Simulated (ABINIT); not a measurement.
A series of runs on MgO (P6_3/mmc).

```xyz
4
Lattice="3.4864 0.0000 0.0000 -1.7432 3.0193 0.0000 0.0000 0.0000 4.1780" Properties=species:S:1:pos:R:3 pbc="T T T"
Mg    1.7432    1.0064    3.1335
Mg    0.0000    2.0129    1.0445
O     1.7432    1.0064    1.0445
O     0.0000    2.0129    3.1335
```

The cell and positions are those that the Materials Project relaxed with its own functionals (PBE, PBE+U or r2SCAN), kept fixed. This is not the form that MgO usually takes at ambient conditions.

G0W0 on LDA (3×3×4 mesh, Godby-Needs plasmon pole), bands and screening cutoff raised together. Program: ABINIT 10.8.3.

```
                             run  1000 / bands  G0W0 gap (eV)
785 bands, screening to 466.9 eV         1.274          5.948
534 bands, screening to 359.2 eV         1.873          5.909
353 bands, screening to 269.4 eV         2.833          5.847
155 bands, screening to 149.7 eV         6.452          5.653
```

Fit the values against 1000 / bands by a straight line and predict the withheld run, 237 bands, screening to 203.5 eV (1000 / bands = 4.219). How good is the prediction?

Least squares: the means are x = 3.108 and y = 5.839 eV; Σ(x − x̄)(y − ȳ) = -0.9105 and Σ(x − x̄)² = 16.15, so the slope is -0.05639.

G0W0: 6.015 −0.0564 x eV, with an r.m.s. residual of 0.005 eV. It predicts 5.777 eV; the run gave 5.768 eV, a miss of −0.009 eV, 3 % of the range of the series. The prediction is good.

The intercept estimates the gap at the basis limit on this mesh.

Limits: not at the basis limit; coarse k mesh.

Wall times in the study that this comes from, which may hold more runs than are used here (ABINIT, LDA, MgO, 4 atoms, cutoff 38 Ha), all on 4 MPI ranks of Arm Neoverse V1, shared host:

| run | k-mesh | bands | screening cutoff | frequencies | wall time |
| --- | --- | --- | --- | --- | --- |
| SCF | 6×6×6 | – | – | – | 20 s |
| states at fixed density | 3×3×4 | 1140 | – | – | 98 s |
| screening | 3×3×4 | 155 | 5.5 Ha | plasmon pole | 32 s |
| G0W0 self-energy | 3×3×4 | 155 | 5.5 Ha | plasmon pole | 8.8 s |
| screening | 3×3×4 | 237 | 7.5 Ha | plasmon pole | 64 s |
| G0W0 self-energy | 3×3×4 | 237 | 7.5 Ha | plasmon pole | 24 s |
| screening | 3×3×4 | 353 | 9.9 Ha | plasmon pole | 2.9 min |
| G0W0 self-energy | 3×3×4 | 353 | 9.9 Ha | plasmon pole | 82 s |
| screening | 3×3×4 | 534 | 13.2 Ha | plasmon pole | 8.3 min |
| G0W0 self-energy | 3×3×4 | 534 | 13.2 Ha | plasmon pole | 5.1 min |
| screening | 3×3×4 | 785 | 17.2 Ha | plasmon pole | 24 min |
| G0W0 self-energy | 3×3×4 | 785 | 17.2 Ha | plasmon pole | 15 min |

Each time is that of one step. Some steps read the files of earlier runs, which need not all be listed here.

[Paths, hosts, dates, memory and timing lines, banners, echoed tables and standing remarks are left out of the program output.]

[Logs are printed without paths, hosts, clocks, repeated set-up lines and the standing remarks that a program may print on its own settings, such as how far it seeks lower states.]

[Runs of the session that timed out or met a known fault of the program may be left out.]

[Hosts, paths, dates, database ids (printed as entryN), source tags and the programs' standing remarks are cut or masked in the printed files.]

[G0W0 gaps are taken among the corrected bands and points alone; a level outside them can change the order at an edge.]

[Where the unnamed code stands beside ABINIT at settings called matched, ABINIT's density can come from a denser mesh and the files from another edition; pairs whose starting gaps differed by over 0.03 eV were left out, so agreement reads better than it is.]
